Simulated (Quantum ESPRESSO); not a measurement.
# InP (F-43m): phonons by level of theory, part 4 of 4

How much do the vibrations of InP (F-43m) move from one level of theory to another?

Quantum ESPRESSO 7.5; DFT LDA, scalar-relativistic, plane waves, PseudoDojo norm-conserving pseudopotentials.

So far. Step 11 (Modes with the sum rule, PBE, PseudoDojo NC): With PBE and PseudoDojo NC the highest optical mode lies at 285 cm⁻¹, -6.4 % from the first level, in a cell 7.3 % larger. Step 13 (The LO-TO splitting (0 0 1)): The field moves one mode, from 285 to 309 cm⁻¹; the others stay.

The database entry behind the starting cell differs from later determinations by our own check (0.1 to 0.3 % short, probably kX units), so it need not match the best structure at ambient conditions.

### 16. Zone-centre response, PBEsol, PseudoDojo NC

Level of this step: DFT PBEsol, scalar-relativistic, plane waves, PseudoDojo norm-conserving pseudopotentials (Quantum ESPRESSO).

It starts from a fresh copy of the ground state of step 15.

Input file ph.in:

```
phonons
&inputph
   prefix = 'x'
   outdir = './tmp'
   fildyn = 'g.dyn'
   tr2_ph = 1.0d-18
   epsil = .true.
/
0.000000000000 0.000000000000 0.000000000000
```

Started as:

```console
$ OMP_NUM_THREADS=1 mpirun -n 4 ph.x -nk 4 -in ph.in > ph.out
```

The log of the run:

```text
[banners, grids, parts of the stress and lines that vanish by symmetry left out]
[banner, memory and clock lines left out]
Program PHONON v.7.5

[...]
Exchange-correlation= PBESOL
                           (   1   4  10   8   0   0   0)
[...]
kinetic-energy cut-off    =      70.0000  Ry
     charge density cut-off    =     280.0000  Ry
     convergence threshold     =      1.0E-18
[...]
Exchange-correlation= PBESOL
                           (   1   4  10   8   0   0   0)
[...]
q = (   0.0000000   0.0000000   0.0000000 )
     25 Sym.Ops. (with q -> -q+G )
     G cutoff =  437.9971  (  27221 G-vectors)     FFT grid: ( 45, 45, 45)
     number of k points=    47
[...]
Mode symmetry, T_d (-43m)  point group:
[...]
Dielectric constant
[...]
End of electric fields calculation
          Dielectric constant in cartesian axis
          (      15.145370095      -0.000000000      -0.000000000 )
[...]
Ey  (        0.00000        2.54403        0.00000 )
      Ez  (        0.00000        0.00000        2.54403 )
           atom    2  P     Mean Z*:       -2.59839
      Ex  (       -2.59839       -0.00000        0.00000 )
      Ey  (       -0.00000       -2.59839        0.00000 )
      Ez  (        0.00000       -0.00000       -2.59839 )
          Effective charges Sum: Mean:       -0.05437
[...]
Effective charges (d Force / dE) in cartesian axis with asr applied:
           atom    1  In    Mean Z*:        2.57121
[...]
atom    2  P     Mean Z*:       -2.57121
[...]
q = (    0.000000000   0.000000000   0.000000000 )
[...]
freq (    1) =      -0.148674 [THz] =      -4.959246 [cm-1]
     freq (    2) =      -0.148674 [THz] =      -4.959246 [cm-1]
     freq (    3) =      -0.148674 [THz] =      -4.959246 [cm-1]
     freq (    4) =       8.884744 [THz] =     296.363164 [cm-1]
     freq (    5) =       8.884744 [THz] =     296.363164 [cm-1]
     freq (    6) =       8.884744 [THz] =     296.363164 [cm-1]
[...]
Mode symmetry, T_d (-43m)  point group:
     freq (   1-   3) =         -5.0  [cm-1]   --> T_2  G_15 P_4   I+R
     freq (   4-   6) =        296.4  [cm-1]   --> T_2  G_15 P_4   I+R
```

Elapsed: 10 min, on 4 MPI ranks of Intel Xeon at 2.50GHz (Skylake/Cascade Lake), shared host.

Numbers from this step:

| Item | Value |
| --- | --- |
| miss of the charge sum rule | 0.05436 e |
| largest acoustic frequency at the zone centre before the sum rule | -4.96 cm⁻¹ |
| highest optical zone-centre mode (no LO-TO term) | 296.4 cm⁻¹ |
| lowest optical zone-centre mode | 296.4 cm⁻¹ |
| mean high-frequency dielectric constant | 15.15 |
| largest Born charge in size (third of the trace) | 2.598 e |

Born charge (rows field, columns displacement), before the sum rule (e), principal values of the symmetric part by kind of site:

```tsv
atom	atoms with these values	low	middle	high	mean
In1	1	2.54	2.54	2.54	2.54
P2	1	-2.60	-2.60	-2.60	-2.60
```

In full for P2:

```
-2.60  0.00  0.00
 0.00 -2.60  0.00
 0.00  0.00 -2.60
```

The acoustic modes at Γ come out as far as 5.0 cm⁻¹ from zero, where they should vanish, a small numerical error; the Born charges miss their sum rule by 0.054 e, too much: mesh or cutoff is short for the field response.

### 17. Zone-centre analysis, PBEsol, PseudoDojo NC

Input file dynmat.in:

```
&input
   fildyn = 'g.dyn'
   asr = 'simple'
   fileig = 'dynmat.eig'
   lperm = .true.
/
```

Started as:

```console
$ dynmat.x -in dynmat.in > dynmat.out
```

The log of the run:

```text
[banners, grids, parts of the stress and lines that vanish by symmetry left out]
[banner, memory and clock lines left out]
Program DYNMAT v.7.5

     Reading Dynamical Matrix from file g.dyn
     ...Force constants read
     ...epsilon and Z* read
     A direction for q was not specified:TO-LO splitting will be absent

     Polarizability (A^3 units)
     multiply by 0.174974 for Clausius-Mossotti correction
        57.240349   -0.000000   -0.000000
        -0.000000   57.240349    0.000000
[...]
IR activities are in (D/A)^2/amu units

# mode   [cm-1]    [THz]      IR
    1      0.00    0.0000    0.0000
    2      0.00    0.0000    0.0000
    3      0.00    0.0000    0.0000
    4    296.38    8.8851    6.2528
    5    296.38    8.8851    6.2528
    6    296.38    8.8851    6.2528

Electronic dielectric permittivity tensor (relative, adimensional)
[...]
... with zone-center polar mode contributions
[...]
0.000000   18.131029    0.000000
         0.000000    0.000000   18.131029
```

It took 0.77 s on 1 thread.

Numbers from this step:

- mean static dielectric constant: 18.13

Unit eigenvectors of the mass-weighted matrix after the sum rule; no LO-TO term. Modes at Γ, with each element's share of the kinetic energy:

```tsv
mode	frequency (cm⁻¹)	symmetry	In %	P %
1	0.0	acoustic	79	21
2	0.0	acoustic	79	21
3	0.0	acoustic	79	21
4	296.4	T2	21	79
5	296.4	T2	21	79
6	296.4	T2	21	79
```

With PBEsol and PseudoDojo NC the highest optical mode lies at 296 cm⁻¹, -2.6 % from the first level, in a cell 3.0 % larger.

### 18. Check by a frozen phonon, PBEsol, PseudoDojo NC

The atoms are moved along one mode, by 0.015 Å at most in any Cartesian component, and the restoring forces give its frequency without the response code: a check of the response kernel of this functional.

Input file frozen.in:

```
&control
   calculation = 'scf'
   prefix = 'x'
   outdir = './tmp'
   pseudo_dir = './pseudo'
   tprnfor = .true.
/
&system
   ibrav = 0
   nat = 2
   ntyp = 2
   ecutwfc = 70.0
   occupations = 'fixed'
   nbnd = 11
/
&electrons
   conv_thr = 1.0d-11
   mixing_beta = 0.7
   electron_maxstep = 100
/
ATOMIC_SPECIES
 In    114.8180  In.upf
 P      30.9738  P.upf
CELL_PARAMETERS angstrom
     0.000000000    2.940509663    2.940509663
     2.940509663    0.000000000    2.940509663
     2.940509663    2.940509663    0.000000000
ATOMIC_POSITIONS crystal
 In     0.000688047  -0.000688047  -0.000688047
 P      0.247449422   0.252550578   0.252550578
K_POINTS automatic
 10 10 10 0 0 0
```

Started as:

```console
$ OMP_NUM_THREADS=1 mpirun -n 4 pw.x -nk 4 -in frozen.in > frozen.out
```

The log of the run:

```text
[banners, grids, parts of the stress and lines that vanish by symmetry left out]
[banner, memory and clock lines left out]
Program PWSCF v.7.5

[...]
kinetic-energy cutoff     =      70.0000  Ry
     charge density cutoff     =     280.0000  Ry
     scf convergence threshold =      1.0E-11
[...]
Exchange-correlation= PBESOL
                           (   1   4  10   8   0   0   0)
[...]
4 Sym. Ops. (no inversion) found
[...]
number of k points=   171
[...]
c_bands:  1 eigenvalues not converged
[...]
End of self-consistent calculation
[...]
highest occupied, lowest unoccupied level (ev):     6.9441    7.4676
!    total energy              =    -146.46784527 Ry
[...]
convergence has been achieved in  10 iterations
[...]
atom    1 type  1   force =     0.00583494   -0.00000000    0.00000000
     atom    2 type  2   force =    -0.00583494    0.00000000   -0.00000000
     Total force =     0.008252     Total SCF correction =     0.000005

     XML data file, charge density, pseudopotentials, collected wavefunctions
```

Elapsed: 96 s, on 4 MPI ranks.

This step gave:

```yaml
gap_on_the_k_mesh: 0.5235 eV
frequency_from_the_forces: 296.3 cm⁻¹
frequency_from_linear_response: 296.4 cm⁻¹
```

The forces give 296.3 cm⁻¹ against 296.4 cm⁻¹ from linear response after the sum rule.

### 19. The LO-TO splitting (0 0 1)

Input file dynmat.in:

```
&input
   fildyn = 'g.dyn'
   asr = 'simple'
   fileig = 'dynmat.eig'
   q(1) = 0.0
   q(2) = 0.0
   q(3) = 1.0
/
```

Started as:

```console
$ dynmat.x -in dynmat.in > dynmat.out
```

The log of the run:

```text
[banner, memory and clock lines left out]
Program DYNMAT v.7.5

     Reading Dynamical Matrix from file g.dyn
     ...Force constants read
     ...epsilon and Z* read

     Polarizability (A^3 units)
     multiply by 0.174974 for Clausius-Mossotti correction
        57.240349   -0.000000   -0.000000
        -0.000000   57.240349    0.000000
        -0.000000    0.000000   57.240349

     IR activities are in (D/A)^2/amu units

# mode   [cm-1]    [THz]      IR
    1     -0.00   -0.0000    0.0000
    2     -0.00   -0.0000    0.0000
    3     -0.00   -0.0000    0.0000
    4    296.38    8.8851    6.2528
    5    296.38    8.8851    6.2528
    6    324.28    9.7215    6.2528
```

Elapsed: 0.72 s, on 1 thread.

This step gave:

| Item | Value |
| --- | --- |
| highest mode moved by the LO-TO term | 324.3 cm⁻¹ |

Zone-centre frequencies as printed; negative means imaginary. Modes:

```tsv
mode	frequency (cm⁻¹)
1	0
2	0
3	0
4	296.4
5	296.4
6	324.3
```

The field moves one mode, from 296 to 324 cm⁻¹; the others stay.

### 20. The ladder

Simple sum rule. Levels:

```tsv
functional	potentials	ecutwfc (Ry)	k mesh	volume (Å³/atom)	pressure (GPa)	gap (eV)	optical mode 1 (cm⁻¹)	optical mode 2 (cm⁻¹)	optical mode 3 (cm⁻¹)	mean ε∞	CPU time (s)
LDA	PseudoDojo norm-conserving	70	10x10x10	24.68	0	0.595	304.2	304.2	304.2	14.63	2411
PBE	PseudoDojo norm-conserving	70	10x10x10	26.48	0.01	0.433	284.6	284.6	284.6	19.11	2756
PBEsol	PseudoDojo norm-conserving	70	10x10x10	25.43	0.01	0.559	296.4	296.4	296.4	15.14	2590
```

### 21. Summary of results

| Quantity | Value |
| --- | --- |
| space group after relaxation | F-43m |
| volume per atom | 24.7 Å³ |
| gap on the k-mesh | 0.595 eV |
| highest optical zone-centre mode (no LO-TO term) | 304.2 cm⁻¹ |
| highest mode moved by the LO-TO term (probably not converged in the k mesh) | 331.8 cm⁻¹ |
| mean high-frequency dielectric constant (probably not converged in the k mesh) | 14.6 |
| largest Born charge in size (third of the trace) (probably not converged in the k mesh) | 2.53 e |
| mean static dielectric constant (probably not converged in the k mesh) | 17.4 |
| imaginary optical modes at the zone centre, first level (no q mesh in this session) | none |
| highest listed optical mode, LDA with PseudoDojo NC | 304.2 cm⁻¹ |
| highest listed optical mode, PBE with PseudoDojo NC | 284.6 cm⁻¹ |
| highest listed optical mode, PBEsol with PseudoDojo NC | 296.4 cm⁻¹ |

In words: Counted from their means, the levels span 7.1 % in volume and 6.6 % in the highest listed mode. Levels with a larger cell give a softer mode. ε∞ runs from 14.63 to 19.11 over the levels. At the LDA level the optical modes of InP (F-43m) at the zone centre (no LO-TO term) lie at 304 cm⁻¹. Along the directions run, the highest mode that the macroscopic field moves lies at 332 cm⁻¹. Lattice motion raises the mean dielectric constant from 14.63 to 17.41. The Born charges miss their sum rule by 0.054 e, a sign that the k mesh or the cutoff is short for the field response. ε∞, the Born charges and what follows from them are probably not converged in the k mesh. The Lyddane-Sachs-Teller relation holds: (ωLO/ωTO)² is 1.19 and ε₀/ε∞ is 1.19. These are harmonic frequencies at zero temperature: anharmonic shifts and linewidths and thermal expansion are left out.

Computed beside measured:

| quantity | measured | LDA PseudoDojo norm-conserving, Quantum ESPRESSO | PBE PseudoDojo norm-conserving, Quantum ESPRESSO | PBEsol PseudoDojo norm-conserving, Quantum ESPRESSO |
| --- | --- | --- | --- | --- |
| Raman mode, TO (cm⁻¹) | 306.9 | 304 (-0.9 %) | 285 (-7.3 %) | 296 (-3.4 %) |

Measured values from pmc:9331096 (2022).

**Verdict.** The Raman mode is off by -0.9 % at LDA PseudoDojo norm-conserving, Quantum ESPRESSO: good agreement. The grades are ours: good and fair within 3 and 7 % for the Raman mode. Zero-point motion and thermal expansion are not in the computed Raman mode. Limits of convergence are named above.

[Host names and launcher messages were left out of these logs when they were recorded.]

[Logs are printed without paths, hosts, clocks, repeated set-up lines and the standing remarks that a program may print on its own settings, such as how far it seeks lower states.]

[Hosts, paths, dates, database ids (printed as entryN), source tags and the programs' standing remarks are cut or masked in the printed files.]
